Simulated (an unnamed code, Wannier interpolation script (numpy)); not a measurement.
# Strain and the Hall conductivities of LaP, part 2 of 2

Aim: follow the Hall conductivities of LaP as the cell is strained.

unnamed code; PBE, plane waves, spinors with spin–orbit coupling; Wannier interpolation.

So far, spin Hall conductivity: step 4 (Berry-phase sums) -48; step 7 (sums over the zone) -295.

### 8. Self-consistent run, the unnamed code

Level of this step: PBE plane-wave DFT on spinors with spin-orbit coupling, PAW potentials (unnamed code).

The cell is changed (volume strain -0.030, counted from the unstrained cell), and the chain is run anew.

The cell differs from the one that the last finished run ended in (a 4.358 → 4.217 Å, b 4.358 → 4.217 Å, c 4.099 → 4.217 Å, α 61.9 → 60.0°, β 61.9 → 60.0°, γ 56.1 → 60.0°).

Contents of input.yaml:

```yaml
crystal:
  lattice:
    - [0.0, 2.98206863, 2.98206863]
    - [2.98206863, 0.0, 2.98206863]
    - [2.98206863, 2.98206863, 0.0]
  atoms:
    - { symbol: La, position: [0.0, 0.0, 0.0] }
    - { symbol: P, position: [0.5, 0.5, 0.5] }
kpoints:
  mp_grid: { grid: [6, 6, 6] }
  band_path:
    path:
      - [0.0, 0.0, 0.0]
      - [0.5, 0.0, 0.5]
      - [0.625, 0.25, 0.625]
      - [0.375, 0.375, 0.75]
      - [0.0, 0.0, 0.0]
      - [0.5, 0.5, 0.5]
    npoints: 15
scf:
  occupations: { method: fermi_dirac, width: 0.05 }
  n_extra_bands: 34
  max_iter: 120
hamiltonian:
  xc: pbe
magnetization:
  noncollinear: true
  spin_orbit: true
output:
  write_bands: true
  eigenvalues: true
checkpoint:
  write: ck
```

The run is started by

```sh
dft run input.yaml --threads 4 --pin off --max-ram 9216MiB --backend cpu --events-out ev --progress --plain --runs-dir out
```

Numbers of over 12 decimals in the logs are rounded to 6 here.

Log:

```text
[...]
Crystal: 2 atoms, lattice volume = 53.037 Å³
Basis set: ecut = 420 eV, 1037 PW (Γ)
Bands: 50, of which v1, the nominal top of the filled ones, is band 16 counted from 1 (15 counted from 0)
Symmetry: 48 space group operations + 48 with time reversal
[...]
k-points: 16 of 216
Projection manifold: j_resolved (fully-relativistic pseudo-atomic orbitals)
[...]
k-point 0: bands = [... 12 lower, 9.4659, 9.4659, 9.4659, 9.4659, 11.0960, 11.0960, 11.0960, 11.0960, ... 30 higher]
  k-point 1: bands = [... 12 lower, 8.7302, 8.7302, 8.7604, 8.7604, 11.1578, 11.1578, 11.4678, 11.4678, ... 30 higher]
  k-point 2: bands = [... 12 lower, 7.9092, 7.9092, 7.9167, 7.9167, 11.5239, 11.5239, 12.0313, 12.0313, ... 30 higher]
  k-point 15: bands = [... 12 lower, 8.3326, 8.3326, 8.5543, 8.5543, 10.7752, 10.7752, 12.1107, 12.1107, ... 30 higher]
[key lines of the parts left out:]
SCF converged after 7 iterations
Magnetization: |M| = 0.0000 μB,  M = (+0.0000, +0.0000, +0.0000) μB
Free energy (F): -7014.247411 eV
Fermi energy:    9.387022 eV
```

It took 5.2 s on 4 threads of Intel Xeon Platinum 8488C (Sapphire Rapids), shared host; peak memory 0.61 GiB.

Numbers from this step:

| Quantity | Value |
| --- | --- |
| Fermi energy | 9.387 eV |

The run, held to time reversal, converged; its Fermi energy lies at 9.39 eV on this program's zero.

### 9. Wannier functions

The Wannier step is made anew for this run.

Trial orbitals: La 6s, La 6p, La 5d, La 4f, P 3s and P 3p (40 spinor functions). The windows are counted from the Fermi energy of the run before: outer to 28.0 eV above it, frozen to 3.0 eV.

input.yaml, the sections that differ from step 8:

```yaml
kpoints:
  mp_grid: { grid: [6, 6, 6] }
checkpoint:
  read: ck
output:
  wannier:
    kmesh: [4, 4, 4]
    projections:
      - { species: La, l: s, shell: 6 }
      - { species: La, l: p, shell: 6 }
      - { species: La, l: d, shell: 5 }
      - { species: La, l: f, shell: 4 }
      - { species: P, l: s, shell: 3 }
      - { species: P, l: p, shell: 3 }
    seedname: w
    disentanglement: { window: [-0.04, 37.36], frozen_window: [-0.04, 12.39] }
# crystal, scf, hamiltonian, magnetization: as in step 8
```

Log:

```text
[...]
Crystal: 2 atoms, lattice volume = 53.037 Å³
Basis set: ecut = 420 eV, 1037 PW (Γ)
Bands: 50, of which v1, the nominal top of the filled ones, is band 16 counted from 1 (15 counted from 0)
Symmetry: 48 space group operations + 48 with time reversal
[...]
k-points: 16 of 216
Projection manifold: j_resolved (fully-relativistic pseudo-atomic orbitals)
[...]
k-point 0: bands = [... 12 lower, 9.4659, 9.4659, 9.4659, 9.4659, 11.0960, 11.0960, 11.0960, 11.0960, ... 30 higher]
  k-point 1: bands = [... 12 lower, 8.7302, 8.7302, 8.7604, 8.7604, 11.1577, 11.1577, 11.4678, 11.4678, ... 30 higher]
  k-point 2: bands = [... 12 lower, 7.9092, 7.9092, 7.9167, 7.9167, 11.5239, 11.5239, 12.0313, 12.0313, ... 30 higher]
  k-point 15: bands = [... 12 lower, 8.3326, 8.3326, 8.5543, 8.5543, 10.7752, 10.7752, 12.1107, 12.1107, ... 30 higher]
[key lines of the parts left out:]
SCF converged after 2 iterations
Magnetization: |M| = 0.0000 μB,  M = (+0.0000, +0.0000, +0.0000) μB
Free energy (F): -7014.247411 eV
Fermi energy:    9.387020 eV
```

It took 6.8 s on 4 threads; peak memory 0.68 GiB.

The run warns that some states missed the solver's threshold; the test on the path below shows whether that reached the model.

The run wrote the overlaps, projections and energies for the next step.

### 10. Sums over the zone

The script again builds its own model from the overlaps and sums it.

Contents of berry.in:

```
seed = w
model = projections
fermi_energy = 9.38702
temperature = 300
threads = 4
electrons = 8
meshes = 24 24 24  48 48 48  72 72 72
reduce_mesh = true
outer_window = -0.04 36.40
frozen_window = -0.04 12.39
subspace_iterations = 15
spread_steps = 150
start = atomic
broadening = 0.1
bands_file = bands.tsv
path = 0 0 0  0.5 0 0.5  0.625 0.25 0.625  0.375 0.375 0.75  0 0 0  0.5 0.5 0.5
check_window = 1.5
```

The run is started by

```sh
python berry.py berry.in
```

Log:

```text
Wannier interpolation of Berry-phase quantities

 bands 84, functions 40, k-points 64 (4 4 4), neighbours 8
 states in the outer window: 66 to 74; frozen: 14 to 20
 subspace: Omega_I = 40.7596 A^2 after 15 iterations; least singular value of the projections 6.23e-02; spread descent 23 steps; share on the trial orbitals 0.9864
 total spread 68.8788 A^2
   n      centre (A)                     spread (A^2)
   1    0.0000    0.0000    0.0000     3.2471
   2    0.0000    0.0000    0.0000     3.2471
   3    0.0000    0.0000    0.0000     3.6503
   4    0.0000    0.0000    0.0000     3.6503
   5    0.0000    0.0000    0.0000     3.6503
   6    0.0000    0.0000    0.0000     3.6503
[...]
sums are averaged over 96 operations of the point group (48 with time reversal)
 Fermi level of the model for 8 electrons at 300 K: 9.3974 eV (+10 meV from the typed one)

 bands on the path within 1.5 eV of the Fermi level: miss against the run's own, r.m.s. 23.1 meV, largest 111 meV (810 levels)
 model ready after 9 s

 anomalous Hall conductivity at the Fermi level (S/cm)
   mesh            T = 0: yz          zx          xy    |  T: yz          zx          xy       seconds   points summed
   24   24   24          0.0         0.0         0.0  |         0.0         0.0         0.0      14.0     13824
   48   48   48          0.0         0.0         0.0  |         0.0         0.0         0.0       4.8      4608
   72   72   72          0.0         0.0         0.0  |         0.0         0.0         0.0      12.5     12480
 mesh 24 24 24: spin Hall z:xy x:yz y:zx    -109.6    -109.6    -109.6; orbital    -364.3    -364.3    -364.3; Nernst   0.000   0.000   0.000
 mesh 48 48 48: spin Hall z:xy x:yz y:zx    -106.9    -106.9    -106.9; orbital    -372.7    -372.7    -372.7; Nernst   0.000   0.000   0.000
 mesh 72 72 72: spin Hall z:xy x:yz y:zx    -108.2    -108.2    -108.2; orbital    -374.6    -374.6    -374.6; Nernst   0.000   0.000   0.000
 largest part removed by the averaging on the shifted mesh 24 24 24 (noise of model and mesh): ahc 0, shc 1, ohc 12

 at the Fermi level, T = 300 K: states below 8.000, density of states 0.158 /eV a cell
[...]
plasma energies xx yy zz (eV):    0.943    0.943    0.943
[...]
spin Hall conductivity ((hbar/e) S/cm); rows current, columns field
   x         0.0        0.0        0.0
             0.0        0.0     -108.2
             0.0      108.2        0.0
   y         0.0        0.0      108.2
             0.0        0.0        0.0
          -108.2        0.0        0.0
   z         0.0     -108.2        0.0
           108.2        0.0        0.0
             0.0        0.0        0.0
 orbital (atom-centred) Hall conductivity ((hbar/e) S/cm); rows current, columns field
   x         0.0        0.0        0.0
             0.0        0.0     -374.6
             0.0      374.6        0.0
   y         0.0        0.0      374.6
             0.0        0.0        0.0
          -374.6        0.0        0.0
   z         0.0     -374.6        0.0
           374.6        0.0        0.0
             0.0        0.0        0.0
[...]
done after 41 s
```

Wall time 41 s (4 threads); peak memory 0.43 GiB; 2.4 min of CPU time.

The model follows the run's bands within 1.5 eV of the Fermi energy to 23 meV r.m.s. and 111 meV at worst, inside the 50 and 400 meV that were set as limits.

On the meshes from coarse to fine the spin Hall component z:xy at 300 K reads -110, -107 and -108 (hbar/e) S/cm. The last step changes it by about 1 %, so at the Fermi energy the sum has settled for this model.

### 11. Side by side

```tsv
run	spin Hall conductivity ((hbar/e) S/cm)	miss along the path near the Fermi energy, r.m.s. (eV)	core-minutes
unstrained	-48	0.0203	4.6
axial strain +0.080	-295	0.0164	5.4
volume strain -0.030	-108	0.0231	3.5
```

The runs together, line z:xy. Table of spin Hall conductivity, z:xy by shift of the Fermi energy, zero at the neutral filling; values in (hbar/e) S/cm:

```tsv
shift of the Fermi energy (eV)	unstrained	axial strain +0.080	volume strain -0.030
-1.50	226	333	236
-1.40	310	366	320
-1.30	454	415	452
-1.20	667	474	638
-1.10	809	539	810
-1.00	608	620	756
-0.90	382	702	513
-0.80	317	714	386
-0.65	325	546	362
-0.55	285	405	308
-0.45	180	302	200
-0.35	45.9	195	61.9
-0.25	-38.2	73.2	-51.2
-0.15	-51.1	-168	-140
-0.05	-48.9	-333	-141
0.00	-47.9	-295	-108
0.05	-47.6	-220	-82.6
0.15	-39.2	-110	-53.3
0.25	-31.9	-67.3	-38.9
0.35	-27.2	-47.1	-30.9
0.45	-24.1	-36.1	-25.9
0.55	-22	-30.2	-22.7
0.65	-20.7	-27.2	-20.6
0.80	-19.9	-26.3	-18.9
0.90	-20.1	-27.5	-18.6
1.00	-20.9	-30	-18.8
1.10	-22.3	-33.8	-19.7
1.20	-24.4	-37.8	-21.1
1.30	-27.5	-42.2	-23.4
1.40	-31.8	-47.6	-26.7
1.50	-38	-54	-31.6
```

The three components z:xy, x:yz and y:zx, in (ħ/e) S/cm:

```tsv
run	z:xy	x:yz	y:zx
unstrained	-48	-48	-48
axial strain +0.080	-295	-73	-75
volume strain -0.030	-108	-108	-108
```

### 12. Results

- spin Hall conductivity z:xy, unstrained: -48 (hbar/e) S/cm
- spin Hall conductivity z:xy, axial strain +0.080: -295 (hbar/e) S/cm
- spin Hall conductivity z:xy, volume strain -0.030: -108 (hbar/e) S/cm

**Reading.** The component that moves most, z:xy, spans -295 to -48 (ħ/e) S/cm over the 3 runs whose values stand. Atoms moved with the cell and were not relaxed. Axial strain changes the main axis by the stated share at fixed volume. Only the intrinsic part is computed; wherever there are carriers, scattering adds side-jump and skew parts of either sign.

[Logs and program files are shortened in this print: banners, set-up blocks, solver, clock and traceback lines can be left out without a mark of their own.]

[Logs are printed without paths, hosts, clocks, repeated set-up lines and the standing remarks that a program may print on its own settings, such as how far it seeks lower states.]

[Hosts, paths, dates, database ids (printed as entryN), source tags and the programs' standing remarks are cut or masked in the printed files.]

[Where a cell is said to come from a database of computed structures, the database is the Materials Project.]

[Lattice constants of own cells that a recipe calls measured were typed without a cited source.]
